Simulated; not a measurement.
# Bands, cutoff and cost in G0W0 for Bi2Se3 (R-3m), part 2 of 2

Aim: see how the G0W0 gap of Bi2Se3 (R-3m) on PBE moves with empty bands and screening cutoff, and what each rung costs.

G0W0 on PBE, plane waves, PAW. Known limits of the many-body steps: not at the basis limit; model gap, bands may invert with spin-orbit coupling; no spin-orbit coupling.

So far. Step 2 (172 empty bands, screening to 63 eV): The gap on the mesh goes from 0.44 eV to 0.65 eV, a correction of +0.21 eV. Between the two edge states, bare exchange in place of the xc potential would open the gap by 3.94 eV, and correlation takes back 3.73 eV. Step 3 (487 empty bands, screening to 126 eV): Against the run with 6×6×6 mesh, 172 empty bands, screening to 63 eV, the gap moves by +0.10 eV.

**4. 1048 empty bands, screening to 210 eV**

Contents of input.yaml:

```yaml
crystal:
  lattice:
    - [2.0956832629, 1.209943296, 9.9762290674]
    - [-2.0956832629, 1.209943296, 9.9762290674]
    - [0.0, -2.419886592, 9.9762290674]
  atoms:
    - { symbol: Bi, position: [0.398435, 0.398435, 0.398435] }
    - { symbol: Bi, position: [0.601565, 0.601565, 0.601565] }
    - { symbol: Se, position: [0.0, 0.0, 0.0] }
    - { symbol: Se, position: [0.215715, 0.215715, 0.215715] }
    - { symbol: Se, position: [0.784285, 0.784285, 0.784285] }
kpoints:
  mp_grid: { grid: [6, 6, 6] }
hamiltonian:
  xc: pbe
scf:
  occupations: { method: fixed }
gw:
  n_empty_bands: 1048
  ecut_chi: 210.0
  qp_bands: [v2, c2]
  qp_kpoints: band_edges
  screening: { model: contour_deformation }
```

Command:

```bash
dft run input.yaml --threads 3 --pin off --max-ram 92160MiB --backend cuda --events-out ev --progress --plain --runs-dir out --devices 1 --max-vram 13GiB  # rebuilt from the run's record
```

Numbers of over 12 decimals in the logs are rounded to 6 here.

Output:

```text
GPUs: using 1 of 1 available (devices: 1).
[...]
GPU FFT provider: cuFFT
GPU libraries: cuBLAS 13.8.2, cuFFT 12.4.0, cuSOLVER 12.3.4
Crystal: 5 atoms, lattice volume = 151.778 Å³
Basis set: ecut = 420 eV, 2901 PW (Γ)
Bands: 47, of which v1, the nominal top of the filled ones, is band 39 counted from 1 (38 counted from 0)
Symmetry: 12 space group operations
[...]
k-points: 32 of 216
[...]
26    39      7.6143   -15.9639     0.6106   -14.8238  0.7365     7.0713     7.0848  root ?
[...]
31    38      6.8312   -16.8147     1.6014   -14.6189  0.7226     6.2226     6.2368  root
    31    39      7.5356   -16.0932     0.7573   -14.7989  0.7342     6.9872     6.9987  root
    31    40      8.5857   -10.1499    -3.1136   -13.0673  0.7605     8.3902     8.3895  root
    31    41      9.7223   -10.1790    -3.4778   -13.5312  0.7551     9.5970     9.5967  root
[key lines of the parts left out:]
SCF converged after 7 iterations
Free energy (F): -41202.284752 eV
Fermi energy:    7.875448 eV
```

The job ended after 18 min (1 × NVIDIA H100 80GB HBM3 (shared by 6 runs) with 3 threads of AMD EPYC 7R13 (Zen 3), shared host; peak memory 9.9 GiB).

Numbers from this step:

```yaml
bands_summed: 1087
rpa_eps_infinity_on_this_mesh_eigenvalues: 12.41, 18.59, 18.59
plane_waves_in_the_screening_matrix: 1013
g0w0_gap_on_the_mesh: 0.7840 eV
k_of_the_valence_top: 0, 0, 0
k_of_the_conduction_bottom: 0, 0, 0
starting_gap_on_the_mesh: 0.4384 eV
least_direct_g0w0_gap_on_the_computed_points: 0.7840 eV
```

Against the run with 6×6×6 mesh, 487 empty bands, screening to 126 eV, the gap moves by +0.04 eV.

**5. Changing the k mesh: 4×4×4 mesh, 487 empty bands, screening to 126 eV**

Only the mesh changes. It samples the long-range screening, which converges on its own terms. Bands and cutoff differ from the step before, so it is read against an earlier run that matches them.

input.yaml: that of step 4 with these lines changed.

```diff
@@ -12,3 +12,3 @@
 kpoints:
-  mp_grid: { grid: [6, 6, 6] }
+  mp_grid: { grid: [4, 4, 4] }
 hamiltonian:
@@ -18,4 +18,4 @@
 gw:
-  n_empty_bands: 1048
-  ecut_chi: 210.0
+  n_empty_bands: 487
+  ecut_chi: 126
   qp_bands: [v2, c2]
```

Output:

```text
GPUs: using 1 of 1 available (devices: 1).
[...]
GPU FFT provider: cuFFT
GPU libraries: cuBLAS 13.8.2, cuFFT 12.4.0, cuSOLVER 12.3.4
Crystal: 5 atoms, lattice volume = 151.778 Å³
Basis set: ecut = 420 eV, 2901 PW (Γ)
Bands: 47, of which v1, the nominal top of the filled ones, is band 39 counted from 1 (38 counted from 0)
Symmetry: 12 space group operations
[...]
k-points: 13 of 64
[...]
10    41     10.1211   -10.4379    -3.4836   -13.9418  0.7514    10.1415    10.1415  root
    12    38      6.8323   -16.9355     1.8648   -14.6190  0.7211     6.3546     6.3807  root
    12    39      7.5342   -16.1591     0.9158   -14.8012  0.7326     7.1490     7.0921  root ?
    12    40      8.5876   -10.0215    -3.1074   -13.0658  0.7537     8.5247     8.5245  root
    12    41      9.7219   -10.0845    -3.4504   -13.5319  0.7512     9.7189     9.7189  root
[key lines of the parts left out:]
SCF converged after 7 iterations
Free energy (F): -41202.296305 eV
Fermi energy:    7.873941 eV
```

It took 2.1 min on 1 × NVIDIA H100 80GB HBM3 (shared by 6 runs) with 3 threads; peak memory 2 GiB.

This step gave:

| Quantity | Value |
| --- | --- |
| bands summed | 526 |
| RPA ε∞ on this mesh (eigenvalues) | 15.14, 19.33, 19.33 |
| plane waves in the screening matrix | 475 |
| G0W0 gap on the mesh | 0.7646 eV |
| k of the valence top | 0, 0, 0 |
| k of the conduction bottom | 0, 0, 0 |
| starting gap on the mesh | 0.4419 eV |
| least direct G0W0 gap on the computed points | 0.7646 eV |

Against the run with 6×6×6 mesh, 487 empty bands, screening to 126 eV, the gap moves by +0.017 eV.

**6. Convergence and cost**

Times are wall times on 1 × NVIDIA H100 80GB HBM3 (shared by 6 runs) with 3 threads of AMD EPYC 7R13 (Zen 3), shared host, good to a factor of about two.

```tsv
mesh	files	frequency	bands summed	cutoff (eV)	start (eV)	G0W0 (eV)	time	host memory (GiB)
6×6×6	default PAW	contour deformation	211	63	0.438	0.648	2.3 min	1.8
6×6×6	default PAW	contour deformation	526	126	0.438	0.747	8.2 min	3.7
6×6×6	default PAW	contour deformation	1087	210	0.438	0.784	18 min	9.9
4×4×4	default PAW	contour deformation	526	126	0.442	0.765	2.1 min	2.0
```

The parts of the quasiparticle energy at the two band edges (eV; QP = start + Σx + Σc − Vxc):

```tsv
run	edge	start	Σx	Σc	Vxc	Z	QP
211 bands	valence top	7.88	-16.30	1.01	-15.29	0.74	7.88
211 bands	conduction bottom	8.31	-9.69	-2.71	-12.62	0.78	8.53
526 bands	valence top	7.88	-16.30	0.64	-15.29	0.74	7.50
526 bands	conduction bottom	8.31	-9.69	-2.99	-12.62	0.78	8.25
1087 bands	valence top	7.88	-16.30	0.48	-15.29	0.74	7.34
1087 bands	conduction bottom	8.31	-9.69	-3.11	-12.62	0.78	8.13
```

**7. What came out**

| Quantity | Value |
| --- | --- |
| 211 bands, 63 eV | 0.648 eV |
| 526 bands, 126 eV | 0.747 eV |
| 1087 bands, 210 eV | 0.784 eV |
| mesh and start | 6×6×6, PBE |

From 211 to 1087 bands the gap moves by +0.14 eV while the time grows 7.9-fold. Σc changes by −0.53 eV at the valence top and −0.40 eV at the conduction bottom, so the levels themselves move more than the gap between them. On the 4×4×4 mesh in place of 6×6×6 the gap differs by +0.02 eV, of which +0.003 eV is already in the start. Where an edge is built on 6p states of lead, bismuth or thallium, scalar-relativistic gaps usually stand too wide, by a few tenths to over one eV. With atoms this heavy and so narrow a gap, spin-orbit coupling can invert the bands. These scalar-relativistic gaps are then model values, not to be set against experiment, and a spin-orbit change taken from DFT can't simply be added. The program marks a band-edge row as in doubt, so the gap is less sure than its digits.

[Paths, hosts, dates, memory and timing lines, banners, echoed tables and standing remarks are left out of the program output.]

[Logs are printed without paths, hosts, clocks, repeated set-up lines and the standing remarks that a program may print on its own settings, such as how far it seeks lower states.]

[Runs of the session that timed out or met a known fault of the program may be left out.]

[Cells called generated may have been cut or substituted from an entry of the Crystallography Open Database or the Materials Project.]

[Hosts, paths, dates, database ids (printed as entryN), source tags and the programs' standing remarks are cut or masked in the printed files.]
